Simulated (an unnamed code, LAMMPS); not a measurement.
# Li+ TFSI- in sulfolane and ethylene carbonate and gamma-butyrolactone at 300 K (163 atoms): a short ab initio trajectory

Aim: follow Li+ TFSI- in sulfolane and ethylene carbonate and gamma-butyrolactone at 300 K (163 atoms) for a short time with forces from DFT, then look at structure and electrons in the last frame.

Program: the unnamed code. Level of theory: Kohn-Sham DFT, PBE+D3(BJ), PAW (set soft_2), plane waves. Results are calculated unless marked as measured.

### 1. Starting point

The cell holds 163 atoms: 30 O, 9 S, 42 C, 66 H, 2 N, 12 F and 2 Li. Its edges and angles: a = 12.381 Å, b = 12.381 Å, c = 12.381 Å, α = 90.0°, β = 90.0°, γ = 90.0°. 5 sulfolane, 2 ethylene carbonate, 3 gamma-butyrolactone, 2 Li+, 2 TFSI- placed at random, at 1.41 g/cm³; overlaps pushed apart, then 10 ps at 550 K with Joung-Cheatham ions (J. Phys. Chem. B 112, 9020 (2008)); MMFF94 bonds, angles, torsions, charges and radii (Halgren, J. Comput. Chem. 17, 490 (1996)) in harmonic and 12-6 forms; charges of ions scaled by 0.8. Snapshot after 30 ps at 300 K and fixed volume.

What the set-up can't give: The network of contacts between molecules at the start is that of the classical potential that made the cell. The density was typed from a rule of thumb and may lie off the real one at this temperature. Sampling is at Γ alone, for a cell whose shortest periodic width is 12 Å.

### 2. The classical run that made the cell

A classical potential makes the cell.

This step: classical MD, Joung-Cheatham ions (J. Phys. Chem. B 112, 9020 (2008)); MMFF94 bonds, angles, torsions, charges and radii (Halgren, J. Comput. Chem. 17, 490 (1996)) in harmonic and 12-6 forms; charges of ions scaled by 0.8 (LAMMPS 22 Jul 2025 - Update 4).

in.lmp

```
# Li+ TFSI- in sulfolane and ethylene carbonate and gamma-butyrolactone
units real
atom_style full
boundary p p p
bond_style harmonic
angle_style harmonic
dihedral_style opls
improper_style harmonic
special_bonds lj 0 0 0.5 coul 0 0 0.75
read_data data.lmp
neigh_modify delay 0 every 1 check yes one 4000
comm_modify cutoff 12.0
timestep 0.5
thermo_style custom step time temp pe press density
thermo_modify norm yes
# push overlapping molecules apart
pair_style soft 2.6
pair_coeff * * 0.0
variable a equal ramp(1,60)
fix ad all adapt 1 pair soft a * * v_a
velocity all create 550 717881 mom yes dist gaussian
fix lim all nve/limit 0.03
fix lan all langevin 550 550 50 717882 zero yes
thermo 1000
run 3000 post no
unfix ad
pair_style lj/cut/coul/long 9.0
pair_modify mix arithmetic tail yes
pair_coeff 1 1 0.0763 3.0960   # O
pair_coeff 2 2 0.2681 3.4180   # S
pair_coeff 3 3 0.0678 3.3680   # C
pair_coeff 4 4 0.0216 2.5400   # H
pair_coeff 5 5 0.0721 3.5530   # N
pair_coeff 6 6 0.0801 2.5590   # F
# [... 22 lines left out ...]
compute msd all msd com yes
thermo 7500
fix md all nvt temp 300 300 100
run 30000 post no
print "== T300: mean square displacement over the hold $(c_msd[4]:%.2f) A^2"
unfix md
uncompute msd
write_dump all custom T300.dump id type xs ys zs modify sort id
```

Run with:

```
> lmp -in in.lmp -log none -nocite
```

Numbers of over 12 decimals in the logs are rounded to 6 here.

What it wrote:

```text
LAMMPS (22 Jul 2025 - Update 4)
Reading data file ...
  orthogonal box = (0 0 0) to (12.38135 12.38135 12.38135)
  163 atoms
  orthogonal box = (0 0 0) to (12.38135 12.38135 12.38135)
  159 bonds
  300 angles
  375 dihedrals
  5 impropers
   Step          Time           Temp          PotEng         Press         Density
         0   0              550            0.52903458    -5915.3067      1.4079987
      1000   500            537.77974      1.7866381      20591.809      1.4079987
      2000   1000           485.1772       1.6892207      13966.593      1.4079987
      3000   1500           557.61668      1.721014       21249.617      1.4079987
PPPM initialization ...
  G vector (1/distance) = 0.30406051
  grid = 8 8 8
  estimated relative force accuracy = 2.4206582e-05
   Step          Time           Temp          PotEng         Press         Density
[... 17 lines left out ...]
WARNING: Bond/angle/dihedral extent > half of periodic box length
   Step          Time           Temp          PotEng         Press         Density
      2000   1000           512.09311      0.27216528     10421.465      1.4079987
[... 5 lines left out ...]
   Step          Time           Temp          PotEng         Press         Density
[... 4 lines left out ...]
   Step          Time           Temp          PotEng         Press         Density
[... 2 lines left out ...]
     30000   29000          294.71161     -0.48532576     5666.6984      1.4079987
     37500   36500          329.12261     -0.68433812    -3497.0806      1.4079987
     45000   44000          277.90444     -0.4126053      10127.614      1.4079987
     47000   46000          306.32038     -0.47289288     1203.6392      1.4079987
WARNING: Bond/angle/dihedral extent > half of periodic box length
== T300: mean square displacement over the hold 4.56 A^2
```

The input also reads data.lmp (atoms, bonds and types; not printed here).

### 3. Single point at the start

A single point comes first, to see the forces before anything moves.

input.yaml

```yaml
crystal:
  lattice:
    - [12.38135, 0.0, 0.0]
    - [0.0, 12.38135, 0.0]
    - [0.0, 0.0, 12.38135]
  atoms:
    - { symbol: O, position: [0.85451, 0.93832, 0.96788] }
    - { symbol: S, position: [0.76123, 0.92261, 0.03966] }
    - { symbol: O, position: [0.66763, 0.85462, 0.01402] }
    - { symbol: C, position: [0.7147, 0.05581, 0.07824] }
    - { symbol: C, position: [0.74863, 0.07094, 0.19324] }
    - { symbol: C, position: [0.84324, 0.99858, 0.21424] }
    - { symbol: C, position: [0.8033, 0.88972, 0.17339] }
    - { symbol: H, position: [0.74715, 0.1169, 0.02821] }
    - { symbol: H, position: [0.62657, 0.07086, 0.06368] }
    - { symbol: H, position: [0.76882, 0.15706, 0.20263] }
    - { symbol: H, position: [0.68301, 0.03957, 0.24802] }
    - { symbol: H, position: [0.85732, 0.99065, 0.29936] }
    - { symbol: H, position: [0.92017, 0.02028, 0.17475] }
    - { symbol: H, position: [0.73206, 0.86288, 0.21884] }
    - { symbol: H, position: [0.86615, 0.83239, 0.17205] }
    - { symbol: O, position: [0.0571, 0.45804, 0.93887] }
    - { symbol: S, position: [0.08325, 0.36892, 0.86579] }
    - { symbol: O, position: [0.17611, 0.37818, 0.79463] }
    - { symbol: C, position: [0.96427, 0.33561, 0.78799] }
    - { symbol: C, position: [0.91368, 0.26284, 0.87576] }
    - { symbol: C, position: [0.99864, 0.18818, 0.92211] }
    - { symbol: C, position: [0.0937, 0.24971, 0.94604] }
    - { symbol: H, position: [0.91594, 0.40401, 0.76602] }
    - { symbol: H, position: [0.9858, 0.29035, 0.71676] }
    - { symbol: H, position: [0.87226, 0.30562, 0.94474] }
    - { symbol: H, position: [0.84707, 0.21531, 0.841] }
    - { symbol: H, position: [0.01227, 0.13059, 0.85743] }
    - { symbol: H, position: [0.97002, 0.15598, 0.00224] }
    - { symbol: H, position: [0.17193, 0.20746, 0.93766] }
    - { symbol: H, position: [0.08675, 0.26838, 0.03169] }
    - { symbol: O, position: [0.43299, 0.71801, 0.00167] }
    - { symbol: S, position: [0.33267, 0.65834, 0.01613] }
    [... 125 atom lines left out ...]
    - { symbol: H, position: [0.02602, 0.92236, 0.87312] }
    - { symbol: H, position: [0.05335, 0.85856, 0.00178] }
    - { symbol: H, position: [0.96803, 0.74716, 0.83392] }
    - { symbol: H, position: [0.04781, 0.67318, 0.93366] }
    - { symbol: Li, position: [0.5216, 0.85407, 0.9993] }
    - { symbol: Li, position: [0.2548, 0.36342, 0.66149] }
kpoints:
  mp_grid: { grid: [1, 1, 1] }
hamiltonian:
  xc: pbe
  dispersion: d3bj
scf:
  occupations: { method: fixed }
output:
  forces: true
```

Run with:

```
> dft run input.yaml --threads 4 --pin off --max-ram 8192MiB --backend cpu --events-out ev --progress --plain --runs-dir out
```

What it wrote:

```text
Engine: dft, x86_64-unknown-linux-gnu
Pseudopotentials: kind: paw
Pseudopotential: O, paw, valence charge 6, recommended cutoff 420 eV (normal), O.paw
Pseudopotential: S, paw, valence charge 6, recommended cutoff 420 eV (normal), S.paw
Pseudopotential: C, paw, valence charge 4, recommended cutoff 420 eV (normal), C.paw
Pseudopotential: H, paw, valence charge 1, recommended cutoff 420 eV (normal), H.paw
Pseudopotential: N, paw, valence charge 5, recommended cutoff 420 eV (normal), N.paw
Pseudopotential: F, paw, valence charge 7, recommended cutoff 420 eV (normal), F.paw
Pseudopotential: Li, paw, valence charge 3, recommended cutoff 420 eV (normal), Li.paw
[... 5 lines on functional and potentials left out ...]
Crystal: 163 atoms, lattice volume = 1898.034 Å³
Basis set: ecut = 420 eV, 37193 PW (Γ), exchange–correlation on 180×180×180 points (8 copies of the dense FFT grid, shifted against one another)
Bands: 447, of which v1, the nominal top of the filled ones, is band 284 counted from 1 (283 counted from 0)
Symmetry: 1 space group operations
Space group: P1 (ITA 1), of the structure as read, at distance tolerance 1.2e-4 Å
k-points: 1
[... 15 lines on functional and potentials left out ...]
Initial density: superposition of atomic densities (neutral atoms: chi_scale 0, normalization atom), corrected by the library's trained network
Initial wavefunctions: pseudopotential atomic-orbital guess
Functional: x = pbe(κ = 0.804, μ = 0.219515), c = pbe(β = 0.066725)
SCF iter   1: F=—  HF=-47593.794675 eV  |F-HF|=—  |Δ(HF+E_count)|=         —  Δρ=6.82e-3  dr2=9.60e-1  ethr=1.77e-3  ⟨swp⟩=4.0  Hψ=1500  notcnv=0  defer=160
preconditioner: auto → Resta (q_TF=auto, 2.231 Å⁻¹)  ε∞=2.5  [insulator: Δε(μ)=4.616 eV  Ē_g=16.083 eV  n_scr=364 (ndim 8)  ℏωp=19.8 eV  f_vac=0.283  ε∞_Penn≈2.5]
SCF iter   2: F=—  HF=-47593.547614 eV  |F-HF|=—  |Δ(HF+E_count)|=   2.47e-1  Δρ=3.64e-3  dr2=1.98e-1  ethr=1.69e-4  ⟨swp⟩=2.0  Hψ=710  notcnv=0  defer=161
SCF iter   3: F=—  HF=-47593.536178 eV  |F-HF|=—  |Δ(HF+E_count)|=   1.14e-2  Δρ=1.53e-3  dr2=5.92e-2  ethr=3.49e-5  ⟨swp⟩=2.0  Hψ=557  notcnv=0  defer=85
automatic band count: iteration 3 solves 371 bands in place of 447: the levels show a gap, and the empty bands left out lie too high to hold charge; the band table lists the bands solved (type scf.n_extra_bands for more)
SCF iter   4: F=—  HF=-47593.530040 eV  |F-HF|=—  |Δ(HF+E_count)|=   6.14e-3  Δρ=5.62e-4  dr2=7.39e-3  ethr=1.04e-5  ⟨swp⟩=2.0  Hψ=543  notcnv=0  defer=85
SCF iter   5: F=—  HF=-47593.528849 eV  |F-HF|=—  |Δ(HF+E_count)|=   1.19e-3  Δρ=3.32e-4  dr2=2.30e-3  ethr=1.30e-6  ⟨swp⟩=3.0  Hψ=642  notcnv=0  defer=85
SCF iter   6: F=—  HF=-47593.528382 eV  |F-HF|=—  |Δ(HF+E_count)|=   4.67e-4  Δρ=1.14e-4  dr2=2.60e-4  ethr=4.06e-7  ⟨swp⟩=3.0  Hψ=554  notcnv=0  defer=85
SCF iter   7: F=—  HF=-47593.528350 eV  |F-HF|=—  |Δ(HF+E_count)|=   3.20e-5  Δρ=4.77e-5  dr2=4.22e-5  ethr=4.57e-8  ⟨swp⟩=3.0  Hψ=552  notcnv=0  defer=84
SCF iter   8: F=—  HF=-47593.531903 eV  |F-HF|=—  |Δ(HF+E_count)|=   3.55e-3  Δρ=2.12e-5  dr2=8.05e-6  ethr=7.43e-9  ⟨swp⟩=3.0  Hψ=573  notcnv=0  defer=82
SCF iter   9: F=—  HF=-47593.531902 eV  |F-HF|=—  |Δ(HF+E_count)|=   6.56e-7  Δρ=7.64e-6  dr2=1.14e-6  ethr=1.42e-9  ⟨swp⟩=3.0  Hψ=548  notcnv=0  defer=82
SCF iter  10: F=—  HF=-47593.531902 eV  |F-HF|=—  |Δ(HF+E_count)|=   4.83e-8  Δρ=3.92e-6  dr2=2.94e-7  ethr=2.01e-10  ⟨swp⟩=3.0  Hψ=572  notcnv=0  defer=82
SCF iter  11: F=-47593.531902 eV  HF=-47593.531902 eV  |F-HF|=1.10e-8  |Δ(HF+E_count)|=   4.93e-8  Δρ=1.03e-6  dr2=2.57e-8  ethr=1.76e-11  ⟨swp⟩=5.0  Hψ=1153  notcnv=0
SCF 1 converged in 11 iterations: F = -47593.531902 eV  dr2 = 2.57e-8
  greatest PAW one-centre occupation: 1.000 electrons in one spin orbital (limit 2), on the Li atom at site 162 (counted from 0), in its partial waves of l = 0
SCF converged after 11 iterations
Free energy (F): -47593.531902 eV
Harris-Foulkes:  -47593.531902 eV  (|F-HF|=1.10e-8)
Internal energy: -47593.531902 eV  (E = F + TS)
E sigma→0 (E₀):  -47593.531902 eV
Fermi energy:    -0.370671 eV
--- Per-component energies (eV) ---
  E_band       = -4874.234705
  E_kinetic    = 13875.847623
  E_local      = -52895.582804  (includes V_loc(G=0)·N_el)
  E_nonlocal   = 3841.408166
  E_hartree    = 20459.065361
  E_xc         = -6805.465749
  E_vxc        = -8293.526788  (∫ρ·V_xc dr)
  E_paw        = -17068.714666  (= ΣΔE_a)
  E_vpaw       = -2320.519232  (= ΣTr[D̂ρ^β])
  E_aug_tail   = 0.007808  (compensation charges beyond the density's cutoff)
  E_ewald      = -8990.314723
  E_disp       = -9.782920  (pairwise vdW)
  E_smearing   = -0.000000  (= −TS)
  E_closure    = 0.000000  (closes the sum)
  Σ components = -47593.531902   (vs F -47593.531902, Δ=0.00e0)
--- Forces (eV/Å), atoms counted from 1 ---
  atom   1  O     -0.89923418    -0.59703487     0.05121035
  atom   2  S      0.04669858     0.93055198     0.45092778
  atom   3  O      0.44917466    -0.36216094    -0.71528263
  atom   4  C     -1.99268940     0.06956049    -0.34160065
  atom   5  C     -0.48557683     0.62919448     0.56592082
  atom   6  C      0.28390214    -0.76955120    -0.04002069
  atom   7  C     -0.03305158     0.93915491     0.07448378
  atom   8  H      1.17282200     0.59133216    -1.05815881
  atom   9  H      0.53669237    -0.85483472     0.26358391
  atom  10  H     -0.39253088    -0.22899686     0.62977000
  atom  11  H      0.51681323     0.90924603    -0.28817828
  atom  12  H      0.29816048     0.07144858     0.76869145
  atom  13  H     -0.24963518     0.18238359    -0.00609688
  atom  14  H      0.14450456    -0.15333925    -0.13245500
[...]
atom 162  Li    -0.65378211     0.22204776    -0.04070983
  atom 163  Li    -0.36130744    -0.52148327    -0.08919132
  max |Σ_I F_I| component: 2.62e-5 eV/Å
```

Wall time 24 s (4 threads of Intel Xeon Platinum 8259CL at 2.50GHz (Skylake/Cascade Lake), shared host); peak memory 2.6 GiB; 66 s of CPU time.

The column dr2 measures how far the density is from self-consistency, as an energy; F and HF (Harris–Foulkes) agree once it is small.

Read from the output:

```
free energy            : -47593.5319 eV
free energy per atom   : -291.9849 eV/atom
SCF cycles             : 11
r.m.s. force component : 0.8944 eV/Å
longest force          : 4.861 eV/Å
Fermi energy           : -0.3707 eV
```

The r.m.s. force component of 0.89 eV/Å sets the starting point.

Neighbours are counted within 1.34 Å (H-C), 1.85 Å (C-C), 1.73 Å (C-O), 1.62 Å (C-F), 2.21 Å (C-S), 1.88 Å (O-S), 2.52 Å (O-Li), 2.02 Å (S-N).

Length of the force by element and coordination:

| element | coordination | atoms | mean length of the force (eV/Å) | spread | least | most |
| --- | --- | --- | --- | --- | --- | --- |
| C | all | 42 | 2.01 | 0.807 | 0.775 | 4.86 |
| C | 3 | 5 | 1.49 | 0.503 | 0.775 | 2.26 |
| C | 4 | 37 | 2.07 | 0.815 | 0.821 | 4.86 |
| F | all | 12 | 0.838 | 0.323 | 0.211 | 1.51 |
| H | all | 66 | 0.928 | 0.527 | 0.0592 | 2.61 |
| Li | all | 2 | 0.666 | 0.0255 | 0.641 | 0.692 |
| N | all | 2 | 1.24 | 0.152 | 1.09 | 1.39 |
| O | all | 30 | 1.30 | 0.606 | 0.334 | 2.88 |
| O | 1 | 15 | 1.28 | 0.635 | 0.357 | 2.88 |
| O | 2 | 15 | 1.32 | 0.574 | 0.334 | 2.51 |
| S | all | 9 | 2.00 | 0.976 | 0.804 | 3.88 |

[end of part 1 of 3]

[Logs are printed without paths, hosts, clocks, repeated set-up lines and the standing remarks that a program may print on its own settings, such as how far it seeks lower states.]

[Hosts, paths, dates, database ids (printed as entryN), source tags and the programs' standing remarks are cut or masked in the printed files.]

[The MMFF94 radii named for the starting cell were scaled by 0.96; in molecules described by MMFF94, hydrogen bound to N, O or S took a small fixed 12-6 site in their place.]
